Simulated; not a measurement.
**Second-order optical response of GaN**

Aim: the second-order susceptibility of GaN, which has no centre of inversion. The cell comes from an older database entry, whose edges can differ from later determinations, mostly by under a per cent.

Program: an electronic-structure code. Level of theory: DFT, PBE, plane-wave PAW, default files, scalar-relativistic, independent-particle optical response without local fields. Results are calculated unless marked as measured.

The database entry behind the starting cell differs from later determinations by our own check (about 0.3 % short, ideal inner coordinate), so it need not match the best structure at ambient conditions.

### Step 1. The starting structure

The structure is hexagonal, space group P6_3mc (No. 186). Conventional cell: a = 3.180 Å, b = 3.180 Å, c = 5.166 Å, α = 90.00°, β = 90.00°, γ = 120.00°. Nearest to Ga lie 4 N at 1.94 to 1.95 Å. N has 4 Ga at 1.94 to 1.95 Å nearest. Farther neighbours and most contacts between anions are not listed.

As a file:

```cif
data_structure
_symmetry_space_group_name_H-M 'P 1'
_symmetry_Int_Tables_number 1
_cell_length_a 3.1800
_cell_length_b 3.1800
_cell_length_c 5.1660
_cell_angle_alpha 90.000
_cell_angle_beta 90.000
_cell_angle_gamma 120.000
_cell_volume 45.24
loop_
_atom_site_label
_atom_site_type_symbol
_atom_site_fract_x
_atom_site_fract_y
_atom_site_fract_z
_atom_site_occupancy
Ga1 Ga 0.66667 0.33333 0.50000 1
Ga2 Ga 0.33333 0.66667 0.00000 1
N3 N 0.66667 0.33333 0.87500 1
N4 N 0.33333 0.66667 0.37500 1
```

### Step 2. Ground state and bands

The self-consistent density comes first; it also tells whether there is a gap, which decides the occupations and the need for a Drude term.

This step: DFT, PBE, plane-wave PAW, default files, scalar-relativistic, ground state.

input.yaml reads:

```yaml
crystal:
  lattice:
    - [3.18, 0.0, 0.0]
    - [-1.59, 2.753960784, 0.0]
    - [0.0, 0.0, 5.166]
  atoms:
    - { symbol: Ga, position: [0.6666666667, 0.3333333333, 0.5] }
    - { symbol: Ga, position: [0.3333333333, 0.6666666667, 0.0] }
    - { symbol: "N", position: [0.6666666667, 0.3333333333, 0.875] }
    - { symbol: "N", position: [0.3333333333, 0.6666666667, 0.375] }
kpoints:
  mp_grid: { grid: [8, 8, 5] }
  band_path:
    path:
      - [[0.0, 0.0, 0.0], [0.5, 0.0, 0.0], [0.33333333, 0.33333333, 0.0], [0.0, 0.0, 0.0], [0.0, 0.0, 0.5], [0.5, 0.0, 0.5], [0.33333333, 0.33333333, 0.5], [0.0, 0.0, 0.5]]
      - [[0.5, 0.0, 0.5], [0.5, 0.0, 0.0]]
      - [[0.33333333, 0.33333333, 0.0], [0.33333333, 0.33333333, 0.5]]
    npoints: 6
scf:
  occupations: { method: fermi_dirac, width: 0.05 }
  n_extra_bands: 8
hamiltonian:
  xc: pbe
  pseudopotentials: { kind: paw }
output:
  forces: true
  stress: true
  populations: true
  write_bands: true
  write_density: true
  write_potential: true
  elf: true
  volumetric_format: npy
```

Command:

```console
$ dft run input.yaml --threads 4 --pin off --max-ram 8192MiB --backend cpu --events-out ev --progress --plain --runs-dir out
```

Numbers of over 12 decimals in the logs are rounded to 6 here.

The log of the run:

```text
[...]
Crystal: 4 atoms, lattice volume = 45.242 Å³
Basis set: ecut = 420 eV, 881 PW (Γ), exchange–correlation on 48×48×72 points (8 copies of the dense FFT grid, shifted against one another)
Bands: 26, of which v1, the nominal top of the filled ones, is band 18 counted from 1 (17 counted from 0)
[...]
Space group: P63mc (ITA 186), of the structure as read, at distance tolerance 3.6e-5 Å
k-points: 30 of 320 (time reversal used)
[...]
preconditioner: auto → Resta (q_TF=auto, 2.626 Å⁻¹)  ε∞=4.1  [insulator: Δε(μ)=1.958 eV  Ē_g=18.869 eV  σ=0.050 eV  W_gap=1.00  n_scr=22 (ndim 8)  ℏωp=33.1 eV  f_vac=0.008  D(μ)=0.00/eV (n_scr^D=0)  ε∞_Penn≈4.1]
[...]
SCF 1 converged in 6 iterations: F = -8335.796004 eV  dr2 = 1.32e-8
[...]
SCF converged after 6 iterations
Free energy (F): -8335.796004 eV
[...]
Fermi energy:    10.864224 eV
[...]
```

Run time: 2 s. Hardware: 4 threads of Intel Xeon at 2.80GHz (Skylake/Cascade Lake), shared host; peak memory 0.41 GiB.

This step gave:

- free energy: -8335.7960 eV
- Fermi energy: 10.86 eV
- gap by band count: 1.964 eV
- electrons: 36
- symmetry operations: 12
- pressure: 7.291 GPa
- gap on the k-mesh: 1.964 eV
- volume: 45.24 Å³
- gap on the path: 1.964 eV
- least direct gap on the path: 1.964 eV

There is a gap, 1.96 eV on the path. The cell is left with a pressure of 7.3 GPa and forces up to 0.14 eV/Å, as it stands unrelaxed at this level.

### Step 3. Spectrum

With the density converged, the vertical transitions are summed over the zone.

This step: DFT, PBE, plane-wave PAW, default files, scalar-relativistic, independent-particle optical response without local fields.

input.yaml, the sections that differ from step 2:

```yaml
kpoints:
  mp_grid: { grid: [8, 8, 5] }
scf:
  occupations: { method: fixed }
output:
  optics:
    e_range: [0, 22]
    de: 0.05
    sigma: 0.15
    nscf_kmesh: { grid: [12, 12, 6] }
    bands: { spectra_wanted_up_to: 22 }
# crystal, hamiltonian: as in step 2
```

The log of the run:

```text
[...]
Crystal: 4 atoms, lattice volume = 45.242 Å³
Basis set: ecut = 420 eV, 881 PW (Γ)
Bands: 22, of which v1, the nominal top of the filled ones, is band 18 counted from 1 (17 counted from 0)
Symmetry: 12 space group operations
[...]
k-points: 30 of 320 (time reversal used)
[...]
SCF iter   1: F=—  HF=-8335.795233 eV  |F-HF|=—  |Δ(HF+E_count)|=         —  Δρ=8.38e-4  dr2=1.74e-4  ethr=1.77e-3  ⟨swp⟩=4.3  Hψ=2335  notcnv=0  defer=23
[...]
SCF iter   9: F=-8335.795994 eV  HF=-8335.795994 eV  |F-HF|=3.64e-12  |Δ(HF+E_count)|=  2.18e-11  Δρ=7.21e-8  dr2=2.39e-12  ethr=1.00e-12  ⟨swp⟩=3.8  Hψ=1970  notcnv=0
SCF 1 converged in 9 iterations: F = -8335.795994 eV  dr2 = 2.39e-12
[...]
NSCF: frozen V_eff on 76 k-points
output.optics: what the bands over the 47 summed would add to eps1, eps2 and the energy-loss function is held between a lower and an upper bound (7 Lanczos steps). eps1, eps2 and their loss function (loss_summed_bands) are given on every row as the summed bands alone make them. Along an axis, on a row where the two bounds hold the loss function to about 1 % of the greater of itself and 0.5 % of |1/eps|, its cell (loss_completed) is given, with the completed eps1 and eps2 that it is formed of (a cell that is left empty reads nan in the table and null in the record). The two bounds hold it so along every axis on all 441 rows up to 22.000 eV. [rest of the remark cut]
SCF converged after 9 iterations
Free energy (F): -8335.795994 eV
[...]
Internal energy: -8335.795994 eV  (E = F + TS)
E sigma→0 (E₀):  -8335.795994 eV
Fermi energy:    9.852163 eV
[...]
--- Band table (eV; the first three rows and the last of 30) ---
  k-point 0: bands = [... 14 lower, 8.7904, 9.7926, 9.8522, 9.8522, 11.8165, 14.1549, 19.1052, 19.7819]
  k-point 1: bands = [... 14 lower, 8.8872, 8.8872, 9.7463, 9.7463, 12.6957, 14.2294, 18.8385, 19.8261]
  k-point 2: bands = [... 14 lower, 9.1447, 9.1447, 9.4731, 9.4731, 13.8073, 14.2844, 18.4038, 18.6577]
  k-point 29: bands = [... 14 lower, 5.5672, 6.3011, 8.0273, 8.3336, 15.7545, 16.3667, 17.2836, 17.7843]
```

Run time: 42 s. Hardware: 4 threads; peak memory 0.99 GiB; 2.7 min of CPU time.

This step gave:

```
electronic dielectric constant ε∞, mean over x, y and z (by symmetry where fewer were run)                                                          : 5.920
absorption onset, first axis (α over 10⁴ cm⁻¹, or the direct gap if that lies higher)                                                               : 1.975 eV
main peak of Im epsilon, first axis                                                                                                                 : 7.909 eV
photocurrent from vertical transitions in a film 500 nm thick on a perfect mirror (two passes), AM1.5G, no front reflection, all carriers collected : 14.53 mA/cm²
least direct gap on the mesh                                                                                                                        : 1.964 eV
bands summed                                                                                                                                        : 47
spectra valid up to                                                                                                                                 : 35.37 eV
program's estimate of the k-sum error in Im epsilon                                                                                                 : 0.03 %
electrons in the f-sum                                                                                                                              : 16.48
```

The Im ε has structure finer than the step of the table below, so its rows give means over 0.5 eV, whole bins alone (the curve runs from 0 to 22 eV). Peaks (eV: height): E ∥ x or y 6.60: 8.11, 7.90: 8.86, 9.05: 7.21, 11.00: 7.29; E ∥ z 5.90: 9.44, 7.85: 8.44, 9.75: 6.33, 10.75: 10.5, 11.50: 8.95.

Im ε against photon energy; means over each step:

| photon energy (eV) | E ∥ x or y | E ∥ z |
| --- | --- | --- |
| 1.5 | 5.9e-4 | 1.3e-4 |
| 2.0 | 0.365 | 0.289 |
| 2.5 | 1.06 | 1.09 |
| 3.0 | 1.28 | 1.39 |
| 3.5 | 1.40 | 1.57 |
| 4.0 | 1.52 | 1.73 |
| 4.5 | 1.72 | 1.95 |
| 5.0 | 2.23 | 2.34 |
| 5.5 | 4.77 | 4.33 |
| 6.0 | 6.04 | 9.00 |
| 6.5 | 7.31 | 7.82 |
| 7.0 | 6.65 | 7.11 |
| 7.5 | 6.64 | 7.16 |
| 8.0 | 8.49 | 7.34 |
| 8.5 | 5.75 | 4.09 |
| 9.0 | 6.65 | 3.88 |
| 9.5 | 6.32 | 5.53 |
| 10.0 | 4.99 | 4.78 |
| 10.5 | 4.64 | 6.48 |
| 11.0 | 6.94 | 8.59 |
| 11.5 | 6.81 | 8.27 |
| 12.0 | 5.09 | 4.48 |
| 12.5 | 3.38 | 2.58 |
| 13.0 | 2.28 | 1.94 |
| 13.5 | 1.97 | 1.76 |
| 14.0 | 1.86 | 1.65 |
| 14.5 | 1.52 | 1.60 |
| 15.0 | 1.21 | 1.58 |
| 15.5 | 1.04 | 1.22 |
| 16.0 | 0.842 | 0.938 |
| 16.5 | 0.757 | 0.726 |
| 17.0 | 0.897 | 0.676 |
| 17.5 | 0.706 | 0.569 |
| 18.0 | 0.713 | 0.655 |
| 18.5 | 0.687 | 0.630 |
| 19.0 | 0.637 | 0.594 |
| 19.5 | 0.549 | 0.581 |
| 20.0 | 0.507 | 0.578 |
| 20.5 | 0.486 | 0.556 |
| 21.0 | 0.517 | 0.561 |
| 21.5 | 0.536 | 0.569 |

### Step 4. Second-order susceptibility

Perturbation theory gives the static χ(2) as a third derivative of the energy, with local fields and without empty bands; it vanishes with a centre of inversion.

This step: DFT, PBE, plane-wave PAW, default files, scalar-relativistic, static second-order response by perturbation theory.

Edit input.yaml of step 3 so:

```diff
@@ -17,8 +17,3 @@
   pseudopotentials: { kind: paw }
-output:
-  optics:
-    e_range: [0, 22]
-    de: 0.05
-    sigma: 0.15
-    nscf_kmesh: { grid: [12, 12, 6] }
-    bands: { spectra_wanted_up_to: 22 }
+dielectric:
+  raman: true
```

The log of the run:

```text
[...]
Crystal: 4 atoms, lattice volume = 45.242 Å³
Basis set: ecut = 420 eV, 881 PW (Γ), exchange–correlation on 48×48×72 points (8 copies of the dense FFT grid, shifted against one another)
Bands: 22, of which v1, the nominal top of the filled ones, is band 18 counted from 1 (17 counted from 0)
[...]
k-points: 93 of 320 (irreducible under 2 space group operations, time reversal used)
[...]
SCF 1 converged in 8 iterations: F = -8335.796004 eV  dr2 = 1.89e-11
[...]
DFPT response loops at Γ: preconditioner auto → Resta (q_TF=auto, 2.626 Å⁻¹)  ε∞=5.5 (no band partly filled); β = 1.00, the filter's whole step (`scf.mixing.beta` (0.50) is not read by the response loops at its default; to damp them type it under 1.00, their step now; it binds the ground state too); Broyden in place of MSR1
[...]
Bands: 19, of which v1, the nominal top of the filled ones, is band 18 counted from 1 (17 counted from 0)
k-points: 168
[...]
SCF 1 converged in 7 iterations: F = -8335.794882 eV  dr2 = 9.29e-12
[...]
SCF converged after 8 iterations
Free energy (F): -8335.796004 eV
[...]
Fermi energy:    9.852162 eV
[...]
ε∞ (high-frequency dielectric tensor):
[...]
solved inside a basis spanned on kpoints, on 12×12×8 k-points transformed towards the longest dipole: ε∞ is read to err by 1.7e-2, Z* by 1.5e-2 e (field_mesh: kpoints solves on kpoints); Z* is corrected for what the basis lacks
[...]
```

Wall time 4 min (4 threads); peak memory 2.3 GiB; 15 min of CPU time.

This step gave:

* largest chi(2) component at low energy: 6.538 pm/V

Static second-order susceptibility; symmetry ties some of these components together. Chi2, by row:

| component | χ(2) (pm/V) | d (pm/V) |
| --- | --- | --- |
| xxz | -3.94 | -1.97 |
| yyz | -3.94 | -1.97 |
| zzz | 6.54 | 3.27 |

### Step 5. Results

```json
{"gap on the path": "1.96 eV", "least direct gap on the path": "1.96 eV", "electronic dielectric constant ε∞, mean over x, y and z (by symmetry where fewer were run) (independent particles)": "5.92", "absorption onset, first axis (α over 10⁴ cm⁻¹, or the direct gap if that lies higher)": "1.97 eV", "main peak of Im epsilon, first axis": "7.91 eV", "photocurrent from vertical transitions in a film 500 nm thick on a perfect mirror (two passes), AM1.5G, no front reflection, all carriers collected": "14.5 mA/cm²", "largest chi(2) component at low energy (second-order susceptibility)": "6.54 pm/V"}
```

The largest component at low energy is 6.54 pm/V. In the base spectrum excitons and phonon-assisted transitions are missing, and so are local fields; PBE gaps are as a rule too small, which pulls the onset down and ε∞ up. In the base run ε includes the program's bounded estimate of what the bands above those summed add.

[Logs are printed without paths, hosts, clocks, repeated set-up lines and the standing remarks that a program may print on its own settings, such as how far it seeks lower states.]

[Hosts, paths, dates, database ids (printed as entryN), source tags and the programs' standing remarks are cut or masked in the printed files.]
